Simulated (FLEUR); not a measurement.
# MnAu: energy against a fixed spin moment, part 2 of 2

Aim: the energy of MnAu as a function of its total spin moment.

FLEUR MaX-R8.1; PBE; all-electron FLAPW, Dirac cores, scalar-relativistic bands.

So far, magnetization (μB): step 2 (unconstrained state) 4.17; step 4 (with continued, fixed moment 4.222 μB a cell) 4.22; step 5 (with continued, fixed moment 3.519 μB a cell) 3.52.

## (6) Moment fixed at 4.926 μB

Contents of inp.xml:

```
<?xml version="1.0" encoding="UTF-8" standalone="no"?>
<fleurInput fleurInputVersion="0.39">
   <comment>
      MnAu
   </comment>
   <calculationSetup>
      <cutoffs Kmax="3.6" Gmax="10.8" GmaxXC="10.8" numbands="0"/>
      <scfLoop itmax="120" minDistance="0.00002" maxIterBroyd="15" imix="Anderson" alpha="0.05" precondParam="0.0" spinf="2.0" sdNocoIR="T"/>
      <coreElectrons ctail="T" frcor="F" kcrel="0" coretail_lmax="0"/>
      <xcFunctional name="pbe" relativisticCorrections="F"/>
      <magnetism jspins="2" fixed_moment="4.926"/>
      <soc l_soc="F" theta="0.0" phi="0.0" spav="F"/>
      <expertModes spex="0" secvar="F"/>
      <geometryOptimization l_f="F" forcealpha="1.0" forcemix="BFGS" epsdisp="0.00001" epsforce="0.00001"/>
      <ldaU l_linMix="F" mixParam="0.05" spinf="1.0"/>
   </calculationSetup>
   <cell>
      <bzIntegration valenceElectrons="32.0" mode="hist" fermiSmearingEnergy="0.00183747">
         <kPointListSelection listName="default-1"/>
         <xi:include xmlns:xi="http://www.w3.org/2001/XInclude" href="kpts.xml"> </xi:include>
      </bzIntegration>
      <xi:include xmlns:xi="http://www.w3.org/2001/XInclude" href="sym.xml"> </xi:include>
      <bulkLattice scale="1.0">
         <bravaisMatrix>
            <row-1>    6.0617842262754751     0.0000000000000000     0.0000000000000000</row-1>
            <row-2>    0.0000000000000000     6.0617842262754751     0.0000000000000000</row-2>
            <row-3>    0.0000000000000000     0.0000000000000000     6.0617842262754751</row-3>
         </bravaisMatrix>
      </bulkLattice>
   </cell>
   <atomSpecies>
      <species name="Manganese 3.501" element="Mn" atomicNumber="25">
         <mtSphere radius="2.56" gridPoints="847" logIncrement="0.014"/>
         <atomicCutoffs lmax="10" lnonsphr="8"/>
         <electronConfig flipSpins="F">
            <coreConfig>(1s1/2) (2s1/2) (2p1/2) (2p3/2)</coreConfig>
            <valenceConfig>(3s1/2) (3p1/2) (3p3/2) (4s1/2) (3d3/2) (3d5/2)</valenceConfig>
            <stateOccupation state="(3d3/2)" spinUp="1.2505" spinDown="0.7495"/>
            <stateOccupation state="(3d5/2)" spinUp="3.0" spinDown="0.0"/>
         </electronConfig>
         <energyParameters s="4" p="4" d="3" f="4"/>
         <lo type="SCLO" l="0" n="3" eDeriv="0"/>
         <lo type="SCLO" l="1" n="3" eDeriv="0"/>
      </species>
      <species name="Gold (Au)" element="Au" atomicNumber="79">
         <mtSphere radius="2.56" gridPoints="847" logIncrement="0.016"/>
         <atomicCutoffs lmax="10" lnonsphr="8"/>
         <electronConfig flipSpins="F">
            <coreConfig>(1s1/2) (2s1/2) (2p1/2) (2p3/2) (3s1/2) (3p1/2) (3p3/2) (4s1/2) (3d3/2) (3d5/2) (4p1/2) (4p3/2) (5s1/2) (4d3/2) (4d5/2) (4f5/2) (4f7/2)</coreConfig>
            <valenceConfig>(5p1/2) (5p3/2) (6s1/2) (5d3/2) (5d5/2)</valenceConfig>
            <stateOccupation state="(6s1/2)" spinUp="0.500000" spinDown="0.500000"/>
         </electronConfig>
         <energyParameters s="6" p="6" d="5" f="5"/>
         <lo type="SCLO" l="1" n="5" eDeriv="0"/>
      </species>
   </atomSpecies>
   <atomGroups>
      <atomGroup species="Manganese 3.501">
         <relPos label="                   1">1.000/2.000 1.000/2.000 1.000/2.000</relPos>
         <force calculate="T" relaxXYZ="TTT"/>
      </atomGroup>
      <atomGroup species="Gold (Au)">
         <relPos label="                   2">.0000000000 .0000000000 .0000000000</relPos>
         <force calculate="T" relaxXYZ="TTT"/>
      </atomGroup>
   </atomGroups>
   <output dos="F" band="F" slice="F">
      <bandDOS minEnergy="-.5*Htr" maxEnergy="0.5*Htr" sigma="0.015" storeEVData="T"/>
      <plotting iplot="0" polar="F">
         <plot TwoD="T" vec1="  1.0  0.0  0.0" vec2="  0.0  1.0  0.0" vec3="  0.0  0.0  1.0" zero="  0.0  0.0  0.0" file="plot"/>
      </plotting>
      <moessbauerParams electricFieldGradient="F" isomerShift="F" coreHyperfine="F" valenceHyperfine="F"/>
   </output>
</fleurInput>
```

Launch:

```bash
OMP_NUM_THREADS=1 mpirun -n 4 fleur_MPI > fleur.log
```

Log:

```text
[banner, memory and clock lines left out]
Welcome to FLEUR        (www.flapw.de)
      MaX-Release 8.1          (www.max-centre.eu)

 ========== k-point set info ==========
 Selected k-point list: default-1
 k-point list type: mesh
 10 x 10 x 10
 Number of k points: 56

 [... set-up left out ...]
 Iteration:     1   Distance:       6.03852753 me/bohr^3
 Iteration:     2   Distance:       5.76390387 me/bohr^3
 Iteration:     3   Distance:       1.71382505 me/bohr^3
 Iteration:     4   Distance:       0.39898968 me/bohr^3
 Iteration:     5   Distance:       0.42588997 me/bohr^3
[...]
<sumOfEigenvalues value="   -12387.0924424828">
               <coreElectrons value="-12366.3783553391"/>
               <valenceElectrons value="-20.7140871437"/>
            </sumOfEigenvalues>
         [... left out ...]
            <freeEnergy value="-20206.5686188188"/>
            <extrapolationTo0K value="-20206.5684649502"/>
         </totalEnergy>
         <densityConvergence units="me/bohr^3">
            <chargeDensity spin="1" distance="0.0000015084"/>
            <chargeDensity spin="2" distance="0.0000047445"/>
            <overallChargeDensity distance="0.0000053208"/>
            <spinDensity distance="0.0000046109"/>
         </densityConvergence>
      </iteration>
```

Wall time 12 s (4 MPI ranks of Intel Xeon Platinum 8375C at 2.90GHz (Ice Lake), shared host); peak memory 0.26 GiB; 48 s of CPU time.

This step gave:

```
magnetization : 4.926 μB
```

Its energy lies +319.2 meV a cell from the free run's.

## (7) All moments

The other moments were run in the same way.

Energy over the lowest against total spin moment:

```
total spin moment (μB a cell)  energy over the lowest (meV a cell)
                         0.00                                 1565
                         0.70                                 1509
                         1.41                                 1327
                         2.11                                  993
                         2.81                                  573
                         3.52                                  148
                         4.17                                    0
                         4.22                                 1.10
                         4.93                                  319
                         5.63                                 1235
```

The moment, largest sphere moment by total spin moment:

```
total spin moment (μB a cell)  moment, largest sphere moment (μB)
                         0.00                                   0
                         0.70                               0.792
                         1.41                                1.57
                         2.11                                2.30
                         2.81                                3.00
                         3.52                                3.60
                         4.17                                4.03
                         4.22                                4.06
                         4.93                                4.40
                         5.63                                4.69
```

## (8) What came out

* moment of the free run: 4.17 μB a cell
* moment of the lowest point: 4.17 μB a cell
* energy of the spinless run: 1565 meV a cell over the lowest

In words: The lowest point lies 1565 meV a cell under the spinless run, in free energy at a smearing of 0.05 eV. The point at zero is the spinless run. Opposed orders, which also have no total moment, were not run.

[Logs and program files are shortened in this print: banners, set-up blocks, solver, clock and traceback lines can be left out without a mark of their own.]

[Logs are printed without paths, hosts, clocks, repeated set-up lines and the standing remarks that a program may print on its own settings, such as how far it seeks lower states.]

[Hosts, paths, dates, database ids (printed as entryN), source tags and the programs' standing remarks are cut or masked in the printed files.]

[Where a cell is said to come from a database of computed structures, the database is the Materials Project.]
